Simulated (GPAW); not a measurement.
# Magnetic state of GdP from several starts, part 2 of 2

Aim: find out whether GdP carries moments, and which collinear order costs least.

GPAW 26.7.0; PBE with U = 6 eV on Gd f; plane waves with GPAW's PAW setups, scalar-relativistic.

So far, largest spin moment in the augmentation sphere (μB): step 2 (order 1, typed as ferro +) 6.94; step 3 (run 2 (antiferro q=(0,0,1/2) +-)) 6.96.

### 4. Run 3 (antiferro q=(0,1/2,1/2) +-)

An opposed order shows whether the pairs that it reverses prefer unlike signs.

The cell is doubled to 4 atoms to hold this order. Its mesh is chosen so that both cells sample the same points.

order3.py reads:

```python
import json
import numpy as np
from ase import Atoms
from ase.parallel import paropen, parprint
from gpaw import GPAW

atoms = Atoms(['Gd', 'Gd', 'P', 'P'],
    cell=[[0.0, 2.86993752, 2.86993752],
         [5.73987504, 0.0, 5.73987504],
         [5.73987504, 2.86993752, 2.86993752]],
    scaled_positions=[[0.0, 0.0, 0.0],
         [0.0, 0.5, 0.0],
         [0.5, 0.0, 0.5],
         [0.5, 0.5, 0.5]],
    pbc=True,
    magmoms=[7.0, -7.0, 0.0, 0.0])
atoms.calc = GPAW(mode={'name': 'pw', 'ecut': 700},
    xc='PBE',
    kpts={'size': (10, 5, 10), 'gamma': True},
    occupations={'name': 'fermi-dirac', 'width': 0.05},
    convergence={'density': 1e-05, 'energy': 1e-05},
    maxiter=200,
    setups={'Gd': ':f,6.0'},
    symmetry={'tolerance': 1e-4},
    txt='order3.txt')
e = atoms.get_potential_energy(force_consistent=True)
res = {'free_energy': e, 'energy_sigma0': atoms.get_potential_energy(), 'fermi_energy': atoms.calc.get_fermi_level()}
res['moments'] = atoms.get_magnetic_moments().tolist()
res['total'] = atoms.get_magnetic_moment()
parprint('site moments (muB):', np.round(res['moments'], 3))
parprint(f"total moment: {res['total']:.3f} muB")
parprint(f'free energy: {e:.6f} eV')
atoms.calc.write('order3.gpw')
with paropen('results.json', 'w') as f:
    json.dump(res, f)
```

Run with:

```console
OMP_NUM_THREADS=1 mpirun -n 4 gpaw python order3.py > order3.log
```

The log of the run:

```text
UserWarning: The angles between your unit-cell vectors are 30.0, 54.7 and 60.0 degrees.  Results may be wrong!  Please Niggli-reduce your unit-cell so that the angles are closer to 90 degrees:

  from ase.build import niggli_reduce
  niggli_reduce(atoms)

[...]
|         16 |         0.994 |     1.000 |         0.994 |     1.000 |
[...]
|         26 |         9.715 |     0.000 |         9.715 |     0.000 |
|         27 |        10.386 |     0.000 |        10.386 |     0.000 |
|         28 |        10.451 |     0.000 |        10.451 |     0.000 |
|        ... |               |           |               |           |
|         31 |        12.335 |     0.000 |        12.335 |     0.000 |

No gap
No difference between direct/indirect transitions

[key lines of the parts left out:]
Free energy:     -44.436212
Converged in 15 steps
dipole moment: (-111.694178, -64.119711, -111.694178)  # |e|*Ang
Fermi level: 8.098
```

Wall time 8.4 min (4 MPI ranks of Intel Xeon Platinum 8488C (Sapphire Rapids), shared host); peak memory 2.8 GiB; 34 min of CPU time.

The program warns that the cell vectors are strongly skewed. A reduced cell would be the safer input.

Spin moment in the augmentation sphere by atom:

```csv
atom,spin moment in the augmentation sphere (μB)
Gd1,6.95
Gd2,-6.95
P3,0.02
P4,-0.02
```

Read from the output:

```
magnetization : 0 μB
final state   : antiferromagnetic
```

It lies 0.708 meV a seeded atom over the first start, and its largest moment is 6.95 μB against 6.94 μB.

### 5. Order 4, typed as no spin polarisation

This run holds no moments, which gives a state to set the others against.

nospin.py reads:

```python
import json
import numpy as np
from ase import Atoms
from ase.parallel import paropen, parprint
from gpaw import GPAW

atoms = Atoms(['Gd', 'P'],
    cell=[[0.0, 2.86993752, 2.86993752],
         [2.86993752, 0.0, 2.86993752],
         [2.86993752, 2.86993752, 0.0]],
    scaled_positions=[[0.0, 0.0, 0.0],
         [0.5, 0.5, 0.5]],
    pbc=True)
atoms.calc = GPAW(mode={'name': 'pw', 'ecut': 700},
    xc='PBE',
    kpts={'size': (10, 10, 10), 'gamma': True},
    occupations={'name': 'fermi-dirac', 'width': 0.05},
    convergence={'density': 1e-05, 'energy': 1e-05},
    maxiter=200,
    setups={'Gd': ':f,6.0'},
    symmetry={'tolerance': 1e-4},
    txt='nospin.txt')
e = atoms.get_potential_energy(force_consistent=True)
res = {'free_energy': e, 'energy_sigma0': atoms.get_potential_energy(), 'fermi_energy': atoms.calc.get_fermi_level()}
parprint(f'free energy: {e:.6f} eV')
atoms.calc.write('nospin.gpw')
with paropen('results.json', 'w') as f:
    json.dump(res, f)
```

Run with:

```console
OMP_NUM_THREADS=1 mpirun -n 4 gpaw python nospin.py > nospin.log
```

The log of the run:

```text
free energy: -10.043743 eV

--- nospin.txt ---
Input parameters:
  mode=PW(ecut=700),
  convergence={'density': 1e-05, 'energy': 1e-05},
  kpts=MonkhorstPack(size=(10, 10, 10), gamma=True),
  maxiter=200,
  occupations=Occupations(name='fermi-dirac', width=0.05),
  setups={'Gd': ':f,6.0'},
  symmetry=Symmetry(tolerance=0.0001),
  xc=XC(name='PBE')

Diagonalizing LCAO Hamiltonian
Converting LCAO to pw mode

[...]
|------------|---------------|-----------|
|          0 |       -33.547 |     2.000 |
|          1 |       -11.510 |     2.000 |
|          2 |       -11.510 |     2.000 |
|          3 |       -11.510 |     2.000 |
|          4 |        -2.415 |     2.000 |
[...]
|         14 |        10.028 |     0.000 |
|         15 |        11.635 |     0.000 |
|         16 |        11.635 |     0.000 |
|         17 |        11.635 |     0.000 |

No gap
No difference between direct/indirect transitions

[key lines of the parts left out:]
Free energy:     -10.043743
Converged in 16 steps
dipole moment: (-31.564045, -31.564045, -31.564045)  # |e|*Ang
Fermi level: 7.191
```

Run time: 15 s. Hardware: 4 MPI ranks; peak memory 0.82 GiB; 60 s of CPU time.

Numbers from this step:

```
final state : non-magnetic (no spin polarisation)
```

It lies 12175 meV a seeded atom over the first start.

### 6. Ranking

These are free energies at a smearing of 0.05 eV, so its entropy term is in the differences. They are divided by the number of seeded atoms, so that cells of unlike size compare. Wavevectors q in the names are fractions of the reciprocal vectors of the first run's cell.

Orders:

```csv
start,final state,typed order kept,energy over the lowest (meV a seeded atom),largest site moment (μB),net moment (μB a primitive cell),mesh matched,CPU time (s)
ferro +,ferromagnetic,yes,3.17,6.944,6.994,yes,93.86
"antiferro q=(0,0,1/2) +-",antiferromagnetic,yes,0,6.956,0,yes,680.4
"antiferro q=(0,1/2,1/2) +-",antiferromagnetic,yes,3.878,6.948,0,yes,2012
no spin polarisation,non-magnetic,-,12178,0,0,yes,59.65
```

### 7. Summary of results

* lowest state found: antiferromagnetic (typed antiferro q=(0,0,1/2) +-)
* largest site moment: 6.96 μB
* next state: ferromagnetic, 3.17 meV a seeded atom higher
* run without spin seeds, over the lowest: 12178 meV a seeded atom

The lowest state found is antiferromagnetic, reached from the start antiferro q=(0,0,1/2) +-, with moments up to 6.96 μB. The two lowest states lie so close that the mesh, the functional or spin–orbit coupling could swap them. Under a U a spinless open shell is left with part-filled orbitals, which the U penalises, so its energy is no clean measure of what the moments gain. Only 4 starts are shown; other collinear patterns, canted and longer-period orders are not. The f shell is half filled, so the spin-only picture is fair.

[Logs and program files are shortened in this print: banners, set-up blocks, solver, clock and traceback lines can be left out without a mark of their own.]

[Logs are printed without paths, hosts, clocks, repeated set-up lines and the standing remarks that a program may print on its own settings, such as how far it seeks lower states.]

[Hosts, paths, dates, database ids (printed as entryN), source tags and the programs' standing remarks are cut or masked in the printed files.]

[Where a cell is said to come from a database of computed structures, the database is the Materials Project.]
